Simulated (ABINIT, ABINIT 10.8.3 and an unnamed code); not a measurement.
**Do two plane-wave codes agree on LiCl (P6_3mc)?**

Aim: repeat a many-body step on LiCl (P6_3mc) in a second program.

Program: ABINIT 10.8.3 and the unnamed code. Level of theory: LDA and many-body steps on it, plane waves. Results are calculated unless marked as measured.

### 1. The starting structure

Symmetry: P6_3mc, No. 186, hexagonal system. The conventional cell has a = 3.925 Å, b = 3.925 Å, c = 6.357 Å, α = 90.00°, β = 90.00°, γ = 120.00°. Nearest to Li lie 4 Cl at 2.40 Å. Nearest to Cl lie 4 Li at 2.40 Å. Farther neighbours and most contacts between anions are not listed.

The cell and positions are those that the Materials Project relaxed with its own functionals (PBE, PBE+U or r2SCAN), kept fixed. This is not the form that LiCl usually takes at ambient conditions.

### 2. Empty states on the mesh, 3×3×2 mesh, 222 bands

This step: ABINIT 10.8.3; DFT, LDA, plane waves, norm-conserving pseudopotentials.

The sums over transitions need many empty states on a uniform mesh; this step solves for them.

run.abi reads:

```
acell 3*1.0 Angstrom
rprim 
  3.924882208329 0.000000000018 0.000000000000
  -1.962441104180 3.399047699266 0.000000000000
  0.000000000000 0.000000000000 6.357161000000
ntypat 2
znucl 3 17
natom 4
typat 1 1 2 2
xred 
  0.666666666667 0.333333333333 0.876017000000
  0.333333333333 0.666666666667 0.376017000000
  0.666666666667 0.333333333333 0.498984000000
  0.333333333333 0.666666666667 0.998984000000
pp_dirpath "pseudos"
pseudos "Li.upf, Cl.upf"
ecut 33
ngkpt 3 3 2
nshiftk 1
shiftk 0 0 0
kptopt 1
chksymbreak 0
iscf -2
irdden 1
istwfk *1
nband 222
nbdbuf 20
tolwfr 1e-09
nstep 60
prtvol 0
indata_prefix "in"
outdata_prefix "out"
tmpdata_prefix "tmp"
```

Started as:

```bash
$ OMP_NUM_THREADS=1 mpirun -n 4 abinit run.abi > log
```

Numbers of over 12 decimals in the logs are rounded to 6 here.

The log of the run:

```text
.Version 10.8.3 of ABINIT. v10.8.2 released Aug 2026.

 Symmetries : space group P6_3 m c (#186); Bravais hP (primitive hexag.)
[... echo of the input left out ...]
== DATASET  1 ==================================================================
-   mpi_nproc: 4, omp_nthreads: 1 (-1 if OMP is not activated)

--- !DatasetInfo
iteration_state: {dtset: 1, }
dimensions: {natom: 4, nkpt: 6, mband: 222, nsppol: 1, nspinor: 1, nspden: 1, mpw: 5228, }
cutoff_energies: {ecut:  33.0, pawecutdg:  -1.0, }
[...]
3.44101    3.44101    3.45866    3.46131    3.51500    3.51815    3.51815    3.54670
   3.54670    3.57537    3.60798    3.60799    3.61495    3.63931    3.63933    3.64250
   3.64885    3.64907    3.65388    3.65493    3.67635    3.69790
 prteigrs : prtvol=0 or 1, do not print more k-points.

== END DATASET(S) ==============================================================
================================================================================

 -outvars: echo values of variables after computation  --------
            nband         222
             nkpt           6
          spgroup         186
 [... the other variables as echoed above ...]

 Calculation completed.
```

It took 95 s on 4 MPI ranks of Arm Neoverse V1, shared host; peak memory 0.48 GiB.

This step gave:

| Item | Value |
| --- | --- |
| gap | 5.518 eV |
| k of the valence top | 0, 0, 0 |
| k of the conduction bottom | 0, 0, 0 |
| least direct gap | 5.518 eV |
| k points computed | 6 |
| lowest point of the top converged band, above the valence top | 94.7324 eV |

On this mesh the gap is 5.518 eV.

The density comes from a self-consistent run that is not shown.

### 3. Screening, 3×3×2 mesh, 88 bands, screening to 114.3 eV

The RPA dielectric matrix is built and inverted for each q.

This step: RPA screening on LDA, plane waves, norm-conserving pseudopotentials.

Edit run.abi of step 2 so:

```diff
@@ -22,10 +22,11 @@
 chksymbreak 0
-iscf -2
-irdden 1
 istwfk *1
-nband 222
-nbdbuf 20
-tolwfr 1e-09
-nstep 60
-prtvol 0
+occopt 1
+irdwfk 1
+optdriver 3
+nband 88
+ecuteps 4.2
+inclvkb 2
+awtr 1
+symchi 1
 indata_prefix "in"
```

The log of the run:

```text
.Version 10.8.3 of ABINIT. v10.8.2 released Aug 2026.

 Symmetries : space group P6_3 m c (#186); Bravais hP (primitive hexag.)
[... echo of the input left out ...]
== DATASET  1 ==================================================================
-   mpi_nproc: 4, omp_nthreads: 1 (-1 if OMP is not activated)

--- !DatasetInfo
iteration_state: {dtset: 1, }
dimensions: {natom: 4, nkpt: 6, mband: 88, nsppol: 1, nspinor: 1, nspden: 1, mpw: 5228, }
cutoff_energies: {ecut:  33.0, pawecutdg:  -1.0, }
electrons: {nelect:   2.00000000E+01, charge:   0.00000000E+00, occopt:   1.00000000E+00, tsmear:   1.00000000E-02, }

 SCREENING: Calculation of the susceptibility and dielectric matrices

 Based on a program developped by R.W. Godby, V. Olevano, G. Onida, and L. Reining.
 Incorporated in ABINIT by V. Olevano, G.-M. Rignanese, and M. Torrent.
.Using double precision arithmetic ; gwpc =  8

[... cell and pseudopotentials left out ...]
--------------------------------------------------------------------------------

 ==== K-mesh for the wavefunctions ====
 Number of points in the irreducible wedge :     6
[... list of points left out ...]
 Together with 12 symmetry operations and time-reversal symmetry
 yields    18 points in the full Brillouin Zone.

 ==== Q-mesh for the screening function ====
 Number of points in the irreducible wedge :     6
[... list of points left out ...]
 Together with 12 symmetry operations and time-reversal symmetry
 yields    18 points in the full Brillouin Zone.

 setmesh: FFT mesh size selected  =    30x   30x   48
          total number of points  =        43200

 vcoul_init : cutoff-mode = AUXILIARY_FUNCTION
 q-points for optical limit:   1
     1)      0.000010    0.000020    0.000030

- screening: taking advantage of time-reversal symmetry
- Maximum band index for partially occupied states nbvw = 10
- Remaining bands to be divided among processors   nbcw = 78
- Number of bands treated by each node ~19

 Number of electrons calculated from density =   20.0000; Expected =   20.0000
 average of density, n =  0.034945
 r_s =    1.8975
 omega_plasma =   18.0322 [eV]

 calculating chi0 at frequencies [eV] :
  1    0.000000E+00    0.000000E+00
  2    0.000000E+00    1.803220E+01

--------------------------------------------------------------------------------
  q-point number  1        q = ( 0.000000, 0.000000, 0.000000) [r.l.u.]
--------------------------------------------------------------------------------
[... chi0 elements left out ...]
 For q-point:  0.000010 0.000020 0.000030
  dielectric constant =   2.4419
  dielectric constant without local fields =   2.8921

  Average fulfillment of the sum rule on Im[epsilon] for q-point    1 :     64.54  [%]
[... wings left out ...]
  q-point number  2        q = ( 0.333333, 0.000000, 0.000000) [r.l.u.]
--------------------------------------------------------------------------------
[... chi0 elements left out ...]
  Average fulfillment of the sum rule on Im[epsilon] for q-point    2 :     69.16  [%]

 [... 4 further q-points ...]
```

Elapsed: 12 s, on 4 MPI ranks; peak memory 0.96 GiB.

This step gave:

```
ε∞ with local fields, on this mesh, along the program's q direction : 2.442
the same without local fields                                       : 2.892
plasma frequency                                                    : 18.03 eV
plane waves in the screening matrix                                 : 245
```

Local fields lower ε∞ by 16 %. On a Γ-centred mesh this coarse the value itself is usually too large, while a short band sum pulls it down.

### 4. ABINIT, norm-conserving, Godby-Needs plasmon pole

The self-energy is evaluated for the states that the input lists, and the levels follow from it, in one-shot runs by the linearised quasiparticle equation.

This step: G0W0 on LDA, plane waves, norm-conserving pseudopotentials.

Edit run.abi of step 3 so:

```diff
@@ -25,8 +25,15 @@
 irdwfk 1
-optdriver 3
+optdriver 4
 nband 88
+gwcalctyp 0
+ecutsigx 33
+symsigma 1
+nkptgw 1
+kptgw 
+  0.0000000000 0.0000000000 0.0000000000
+bdgw 
+  8 12
 ecuteps 4.2
-inclvkb 2
-awtr 1
-symchi 1
+irdscr 1
+ppmodel 1
 indata_prefix "in"
```

The log of the run:

```text
.Version 10.8.3 of ABINIT. v10.8.2 released Aug 2026.

 Symmetries : space group P6_3 m c (#186); Bravais hP (primitive hexag.)
[... echo of the input left out ...]
== DATASET  1 ==================================================================
-   mpi_nproc: 4, omp_nthreads: 1 (-1 if OMP is not activated)

--- !DatasetInfo
iteration_state: {dtset: 1, }
dimensions: {natom: 4, nkpt: 6, mband: 88, nsppol: 1, nspinor: 1, nspden: 1, mpw: 5228, }
cutoff_energies: {ecut:  33.0, pawecutdg:  -1.0, }
electrons: {nelect:   2.00000000E+01, charge:   0.00000000E+00, occopt:   1.00000000E+00, tsmear:   1.00000000E-02, }

 SIGMA: Calculation of the GW corrections

 Based on a program developped by R.W. Godby, V. Olevano, G. Onida, and L. Reining.
 Incorporated in ABINIT by V. Olevano, G.-M. Rignanese, and M. Torrent.
.Using double precision arithmetic ; gwpc =  8

[... cell and pseudopotentials left out ...]
--------------------------------------------------------------------------------

 ==== K-mesh for the wavefunctions ====
 Number of points in the irreducible wedge :     6
[... list of points left out ...]
 Together with 12 symmetry operations and time-reversal symmetry
 yields    18 points in the full Brillouin Zone.

 ==== Q-mesh for screening function ====
 Number of points in the irreducible wedge :     6
[... list of points left out ...]
 Together with 12 symmetry operations and time-reversal symmetry
 yields    18 points in the full Brillouin Zone.

 vcoul_init : cutoff-mode = AUXILIARY_FUNCTION
 q-points for optical limit:   1
     1)      0.000010    0.000020    0.000030
 setmesh: FFT mesh size selected  =    36x   36x   64
          total number of points  =        82944

 Number of electrons calculated from density =   20.0000; Expected =   20.0000
 average of density, n =  0.034945
 r_s =    1.8975
 omega_plasma =   18.0322 [eV]

 === KS Band Gaps ===
  >>>> For spin  1
   Minimum direct gap =   5.5178 [eV], located at k-point      :   0.0000  0.0000  0.0000
   Fundamental gap    =   5.5178 [eV], Top of valence bands at :   0.0000  0.0000  0.0000
                                       Bottom of conduction at :   0.0000  0.0000  0.0000
 SIGMA fundamental parameters:
 PLASMON POLE MODEL  1
 number of plane-waves for SigmaX                 5203
 number of plane-waves for SigmaC and W            245
 number of plane-waves for wavefunctions          5203
 number of bands                                    88
 number of independent spin polarizations            1
 number of spinorial components                      1
 number of k-points in IBZ                           6
 number of q-points in IBZ                           6
 number of symmetry operations                      12
 number of k-points in BZ                           18
 number of q-points in BZ                           18
 number of frequencies for dSigma/dE                 9
 frequency step for dSigma/dE [eV]                0.25
 number of omega for Sigma on real axis              0
 max omega for Sigma on real axis  [eV]           0.00
 zcut for avoiding poles [eV]                     0.10

 EPSILON^-1 parameters (SCR file):
 dimension of the eps^-1 matrix on file            245
 dimension of the eps^-1 matrix used               245
 number of plane-waves for wavefunctions          5203
 number of bands                                    88
 number of q-points in IBZ                           6
 number of frequencies                               2
 number of real frequencies                          1
 number of imag frequencies                          1

 matrix elements of self-energy operator (all in [eV])

 Perturbative Calculation

--- !SelfEnergy_ee
iteration_state: {dtset: 1, }
kpoint     : [   0.000,    0.000,    0.000, ]
spin       : 1
KS_gap     :    5.518
QP_gap     :    8.517
Delta_QP_KS:    3.000
data: !SigmaeeData |
     Band     E0 <VxcDFT>   SigX SigC(E0)      Z dSigC/dE  Sig(E)    E-E0       E
        8  -1.808 -14.293 -18.667   2.244   0.808  -0.237 -16.014  -1.721  -3.530
        9  -1.808 -14.293 -18.667   2.244   0.808  -0.237 -16.014  -1.721  -3.530
       10  -1.790 -14.304 -18.616   2.224   0.808  -0.237 -15.992  -1.687  -3.477
       11   3.728  -7.876  -3.504  -2.845   0.859  -0.164  -6.564   1.312   5.040
       12   6.014  -8.461  -3.676  -2.927   0.856  -0.168  -6.871   1.591   7.605

== END DATASET(S) ==============================================================
================================================================================

 -outvars: echo values of variables after computation  --------
           etotal      0.0000000000E+00
            nband          88
             nkpt           6
          spgroup         186
 [... the other variables as echoed above ...]

 Calculation completed.
```

Elapsed: 4.3 s, on 4 MPI ranks; peak memory 0.68 GiB; 17 s of CPU time.

Numbers from this step:

```yaml
g0w0_gap_on_the_points_computed: 8.517 eV
starting_gap_on_the_mesh: 5.518 eV
k_of_the_valence_top: 0, 0, 0
k_of_the_conduction_bottom: 0, 0, 0
z_at_the_valence_top: 0.808
z_at_the_conduction_bottom: 0.859
least_direct_g0w0_gap_on_the_computed_points: 8.517 eV
```

The gap on the mesh goes from 5.52 eV to 8.52 eV, a correction of +3.00 eV.

### 5. Screening, 3×3×2 mesh, 88 bands, screening to 114.3 eV

This step: RPA screening on LDA, plane waves, norm-conserving pseudopotentials.

Edit run.abi of step 4 so:

```diff
@@ -25,15 +25,14 @@
 irdwfk 1
-optdriver 4
+optdriver 3
 nband 88
-gwcalctyp 0
-ecutsigx 33
-symsigma 1
-nkptgw 1
-kptgw 
-  0.0000000000 0.0000000000 0.0000000000
-bdgw 
-  8 12
 ecuteps 4.2
-irdscr 1
-ppmodel 1
+inclvkb 2
+awtr 1
+symchi 1
+gwcalctyp 2
+nfreqre 16
+freqremax 40 eV
+nfreqim 8
+spmeth 1
+nomegasf 120
 indata_prefix "in"
```

The log of the run:

```text
.Version 10.8.3 of ABINIT. v10.8.2 released Aug 2026.

 Symmetries : space group P6_3 m c (#186); Bravais hP (primitive hexag.)
[... echo of the input left out ...]
== DATASET  1 ==================================================================
-   mpi_nproc: 4, omp_nthreads: 1 (-1 if OMP is not activated)

--- !DatasetInfo
iteration_state: {dtset: 1, }
dimensions: {natom: 4, nkpt: 6, mband: 88, nsppol: 1, nspinor: 1, nspden: 1, mpw: 5228, }
cutoff_energies: {ecut:  33.0, pawecutdg:  -1.0, }
electrons: {nelect:   2.00000000E+01, charge:   0.00000000E+00, occopt:   1.00000000E+00, tsmear:   1.00000000E-02, }

 SCREENING: Calculation of the susceptibility and dielectric matrices

 Based on a program developped by R.W. Godby, V. Olevano, G. Onida, and L. Reining.
 Incorporated in ABINIT by V. Olevano, G.-M. Rignanese, and M. Torrent.
.Using double precision arithmetic ; gwpc =  8

[... cell and pseudopotentials left out ...]
--------------------------------------------------------------------------------

 ==== K-mesh for the wavefunctions ====
 Number of points in the irreducible wedge :     6
[... list of points left out ...]
 Together with 12 symmetry operations and time-reversal symmetry
 yields    18 points in the full Brillouin Zone.

 ==== Q-mesh for the screening function ====
 Number of points in the irreducible wedge :     6
[... list of points left out ...]
 Together with 12 symmetry operations and time-reversal symmetry
 yields    18 points in the full Brillouin Zone.

 setmesh: FFT mesh size selected  =    30x   30x   48
          total number of points  =        43200

 vcoul_init : cutoff-mode = AUXILIARY_FUNCTION
 q-points for optical limit:   1
     1)      0.000010    0.000020    0.000030

- screening: taking advantage of time-reversal symmetry
- Maximum band index for partially occupied states nbvw = 10
- Remaining bands to be divided among processors   nbcw = 78
- Number of bands treated by each node ~19

 Number of electrons calculated from density =   20.0000; Expected =   20.0000
 average of density, n =  0.034945
 r_s =    1.8975
 omega_plasma =   18.0322 [eV]

 calculating chi0 at frequencies [eV] :
  1    0.000000E+00    0.000000E+00
  2    2.666667E+00    0.000000E+00
  3    5.333333E+00    0.000000E+00
[...]
23    0.000000E+00    4.592488E+01
 24    0.000000E+00    6.466273E+01

--------------------------------------------------------------------------------
  q-point number  1        q = ( 0.000000, 0.000000, 0.000000) [r.l.u.]
--------------------------------------------------------------------------------
[... chi0 elements left out ...]
  [... further frequencies ...]

 No. of calculated frequencies >  15, stop printing
 For q-point:  0.000010 0.000020 0.000030
  dielectric constant =   2.4476
  dielectric constant without local fields =   2.8990

  Average fulfillment of the sum rule on Im[epsilon] for q-point    1 :     64.54  [%]
[... wings left out ...]
  q-point number  2        q = ( 0.333333, 0.000000, 0.000000) [r.l.u.]
--------------------------------------------------------------------------------
[... chi0 elements left out ...]
  [... further frequencies ...]

 No. of calculated frequencies >  15, stop printing
  Average fulfillment of the sum rule on Im[epsilon] for q-point    2 :     69.17  [%]

 [... 4 further q-points ...]
```

The job ended after 17 s (4 MPI ranks; peak memory 1.3 GiB).

Numbers from this step:

```
ε∞ with local fields, on this mesh, along the program's q direction : 2.448
the same without local fields                                       : 2.899
plasma frequency                                                    : 18.03 eV
plane waves in the screening matrix                                 : 245
```

[end of part 1 of 2]

[Paths, hosts, dates, memory and timing lines, banners, echoed tables and standing remarks are left out of the program output.]

[Logs are printed without paths, hosts, clocks, repeated set-up lines and the standing remarks that a program may print on its own settings, such as how far it seeks lower states.]

[Runs of the session that timed out or met a known fault of the program may be left out.]

[Hosts, paths, dates, database ids (printed as entryN), source tags and the programs' standing remarks are cut or masked in the printed files.]

[G0W0 gaps are taken among the corrected bands and points alone; a level outside them can change the order at an edge.]

[Where the unnamed code stands beside ABINIT at settings called matched, ABINIT's density can come from a denser mesh and the files from another edition; pairs whose starting gaps differed by over 0.03 eV were left out, so agreement reads better than it is.]
